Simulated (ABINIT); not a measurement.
## Ca2Ge (Fm-3m): G0W0 with ABINIT, start to end

How does a plane-wave GW calculation on Ca2Ge (Fm-3m) run from the first input to the gap?

Main program and level: ABINIT 10.8.3; LDA and many-body steps on it, plane waves.

Most raw output is cut from this account.

## Step 1: The starting structure

Symmetry: Fm-3m, No. 225, cubic system. Conventional cell: a = 7.187 Å, b = 7.187 Å, c = 7.187 Å, α = 90.00°, β = 90.00°, γ = 90.00°. Ca has 4 Ge at 3.11 Å nearest. Ge has 8 Ca at 3.11 Å nearest. Farther neighbours are not listed.

As a file:

```cif
data_structure
_symmetry_space_group_name_H-M 'Fm-3m'
_symmetry_Int_Tables_number 225
_cell_length_a 7.1874
_cell_length_b 7.1874
_cell_length_c 7.1874
_cell_angle_alpha 90.000
_cell_angle_beta 90.000
_cell_angle_gamma 90.000
_cell_volume 371.29
loop_
_atom_site_label
_atom_site_type_symbol
_atom_site_symmetry_multiplicity
_atom_site_Wyckoff_symbol
_atom_site_fract_x
_atom_site_fract_y
_atom_site_fract_z
_atom_site_occupancy
Ca1 Ca 8 c 0.25000 0.25000 0.75000 1
Ge1 Ge 4 a 0.00000 0.00000 0.00000 1
```

The cell and positions are those that the Materials Project relaxed with its own functionals (PBE, PBE+U or r2SCAN), kept fixed.

## Step 2: Ground state

This step: ABINIT 10.8.3; DFT, LDA, plane waves, norm-conserving pseudopotentials.

The ground-state density comes first.

File run.abi:

```
acell 3*1.0 Angstrom
rprim 
  -0.000000000000 3.593705330000 3.593705330000
  3.593705330000 -0.000000000000 3.593705330000
  3.593705330000 3.593705330000 -0.000000000000
ntypat 2
znucl 20 32
natom 3
typat 1 1 2
xred 
  0.750000000000 0.750000000000 0.750000000000
  0.250000000000 0.250000000000 0.250000000000
  0.000000000000 0.000000000000 0.000000000000
pp_dirpath "pseudos"
pseudos "Ca.upf, Ge.upf"
ecut 56
ngkpt 6 6 6
nshiftk 1
shiftk 0 0 0
kptopt 1
chksymbreak 0
nband 26
occopt 1
tolvrs 1e-10
nstep 60
prtwf 0
optforces 0
optstress 0
indata_prefix "in"
outdata_prefix "out"
tmpdata_prefix "tmp"
```

The run is started by

```sh
> OMP_NUM_THREADS=1 mpirun -n 4 abinit run.abi > log
```

Wall time 68 s (4 MPI ranks of Intel Xeon Platinum 8488C (Sapphire Rapids), shared host); peak memory 0.7 GiB.

Numbers from this step:

```
total energy               : -9710.9745 eV
gap                        : 0.5480 eV
k of the valence top       : 0.5, 0.5, 0
k of the conduction bottom : 0.5, 0.5, 0
least direct gap           : 0.5480 eV
```

The gap is direct, at (0.500, 0.500, 0.000).

## Step 3: Empty states on the mesh, 2×2×2 mesh, 90 bands

The sums over transitions need many empty states on a uniform mesh; this step solves for them.

run.abi, as its differences from that of step 2:

```diff
@@ -16,3 +16,3 @@
 ecut 56
-ngkpt 6 6 6
+ngkpt 2 2 2
 nshiftk 1
@@ -21,9 +21,10 @@
 chksymbreak 0
-nband 26
-occopt 1
-tolvrs 1e-10
+iscf -2
+irdden 1
+istwfk *1
+nband 90
+nbdbuf 8
+tolwfr 1e-09
 nstep 60
-prtwf 0
-optforces 0
-optstress 0
+prtvol 0
 indata_prefix "in"
```

It took 32 s on 4 MPI ranks; peak memory 0.49 GiB; 2.1 min of CPU time.

Numbers from this step:

| Item | Value |
| --- | --- |
| gap | 0.5480 eV |
| k of the valence top | 0.5, 0.5, 0 |
| k of the conduction bottom | 0.5, 0.5, 0 |
| least direct gap | 0.5480 eV |
| k points computed | 3 |
| lowest point of the top converged band, above the valence top | 34.05 eV |

On this mesh the gap is 0.548 eV.

## Step 4: Screening, 2×2×2 mesh, 82 bands, screening to 106.1 eV

The RPA dielectric matrix is built and inverted for each q.

This step: RPA screening on LDA, plane waves, norm-conserving pseudopotentials.

run.abi, as its differences from that of step 3:

```diff
@@ -21,10 +21,11 @@
 chksymbreak 0
-iscf -2
-irdden 1
 istwfk *1
-nband 90
-nbdbuf 8
-tolwfr 1e-09
-nstep 60
-prtvol 0
+occopt 1
+irdwfk 1
+optdriver 3
+nband 82
+ecuteps 3.9
+inclvkb 2
+awtr 1
+symchi 1
 indata_prefix "in"
```

Elapsed: 13 s, on 4 MPI ranks; peak memory 1.4 GiB.

This step gave:

- ε∞ with local fields, on this mesh, along the program's q direction: 63.58
- the same without local fields: 84.16
- plasma frequency: 24.98 eV
- plane waves in the screening matrix: 259

Local fields lower ε∞ by 24 %. On a Γ-centred mesh this coarse the value itself is usually too large, while a short band sum pulls it down.

## Step 5: Self-energy, 2×2×2 mesh, 82 bands, screening to 106.1 eV

The self-energy is evaluated for the states that the input lists, and the levels follow from it, in one-shot runs by the linearised quasiparticle equation.

This step: G0W0 on LDA, plane waves, norm-conserving pseudopotentials.

run.abi, as its differences from that of step 4:

```diff
@@ -24,8 +24,17 @@
 irdwfk 1
-optdriver 3
+optdriver 4
 nband 82
+gwcalctyp 0
+ecutsigx 56
+symsigma 1
+nkptgw 2
+kptgw 
+  0.5000000000 0.5000000000 0.0000000000
+  0.0000000000 0.0000000000 0.0000000000
+bdgw 
+  20 23
+  19 24
 ecuteps 3.9
-inclvkb 2
-awtr 1
-symchi 1
+irdscr 1
+ppmodel 1
 indata_prefix "in"
```

Elapsed: 8.4 s, on 4 MPI ranks; peak memory 1.4 GiB.

This step gave:

* G0W0 gap on the points computed: 0.9140 eV
* starting gap on the mesh: 0.5480 eV
* k of the valence top: 0.5, 0.5, 0
* k of the conduction bottom: 0.5, 0.5, 0
* Z at the valence top: 0.773
* Z at the conduction bottom: 0.787
* least direct G0W0 gap on the computed points: 0.9140 eV

The gap on the mesh goes from 0.55 eV to 0.91 eV, a correction of +0.37 eV.

Limits: finite bands, cutoff and mesh; no spin-orbit coupling; coarse k mesh. v1 is the top filled band, c1 the lowest empty one. Levels before and after the correction, in eV, zero at the valence-band top of each column:

```tsv
	conduction bottom	valence top
Kohn-Sham	0.55	0.00
G0W0	0.91	0.00
```

```tsv
	level	energy (eV)
Kohn-Sham	(0.5 0.5 0) v2-v1	0.000
Kohn-Sham	(0.5 0.5 0) c1	0.548
Kohn-Sham	(0.5 0.5 0) c2	1.644
G0W0	(0.5 0.5 0) v2-v1	0.000
G0W0	(0.5 0.5 0) c1	0.914
G0W0	(0.5 0.5 0) c2	2.562
```

## Step 6: Where the time went

Times are wall times on 4 MPI ranks of Intel Xeon Platinum 8488C (Sapphire Rapids), shared host, good to a factor of about two.

```tsv
step	time	share	memory (GiB)
ground state	68 s	56 %	0.7
empty states on the mesh	32 s	26 %	0.49
screening	13 s	11 %	1.4
self-energy	8.4 s	7 %	1.4
```

## Step 7: Summary of results

```yaml
lda_gap: 0.55 eV, direct
g0w0_gap_on_the_mesh: 0.91 eV
gw_settings: 2×2×2 mesh, 82 bands, screening to 106.1 eV, Godby-Needs plasmon pole
known_limits: not at the basis limit; mesh may overstate the screening; no spin-orbit coupling; coarse k mesh
```

In words: G0W0 moves the gap on the mesh from 0.55 eV to 0.91 eV (+0.37 eV), with Z of 0.77 and 0.79 at the edges. Local fields lower the RPA ε∞ on this mesh from 84.16 to 63.58; a Γ-centred mesh this coarse tends to raise both, most where the direct gap is narrow, while a short band sum lowers them. Only 2 of the mesh's irreducible points were corrected, so a valley elsewhere could overtake. The dearest step here is «ground state». Bands and cutoff are finite, so the gap is not at the basis limit. The miss can reach some tenths of an eV and take either sign; the mesh is an error of its own. In the G0W0 run levels were corrected at 2 k points alone, so a gap called «on the mesh» is the least over those, and an edge elsewhere would be missed. The 2×2×2 mesh is coarse for this cell, which bears on the long-range parts of exchange and screening. The RPA ε∞ on this mesh reaches over 25; with a narrow direct gap a coarse mesh can overstate it, and the correction is then too small. The many-body steps are scalar-relativistic: spin-orbit coupling is not in them.

[Paths, hosts, dates, memory and timing lines, banners, echoed tables and standing remarks are left out of the program output.]

[Logs are printed without paths, hosts, clocks, repeated set-up lines and the standing remarks that a program may print on its own settings, such as how far it seeks lower states.]

[Runs of the session that timed out or met a known fault of the program may be left out.]

[Hosts, paths, dates, database ids (printed as entryN), source tags and the programs' standing remarks are cut or masked in the printed files.]

[G0W0 gaps are taken among the corrected bands and points alone; a level outside them can change the order at an edge.]

[Where the unnamed code stands beside ABINIT at settings called matched, ABINIT's density can come from a denser mesh and the files from another edition; pairs whose starting gaps differed by over 0.03 eV were left out, so agreement reads better than it is.]
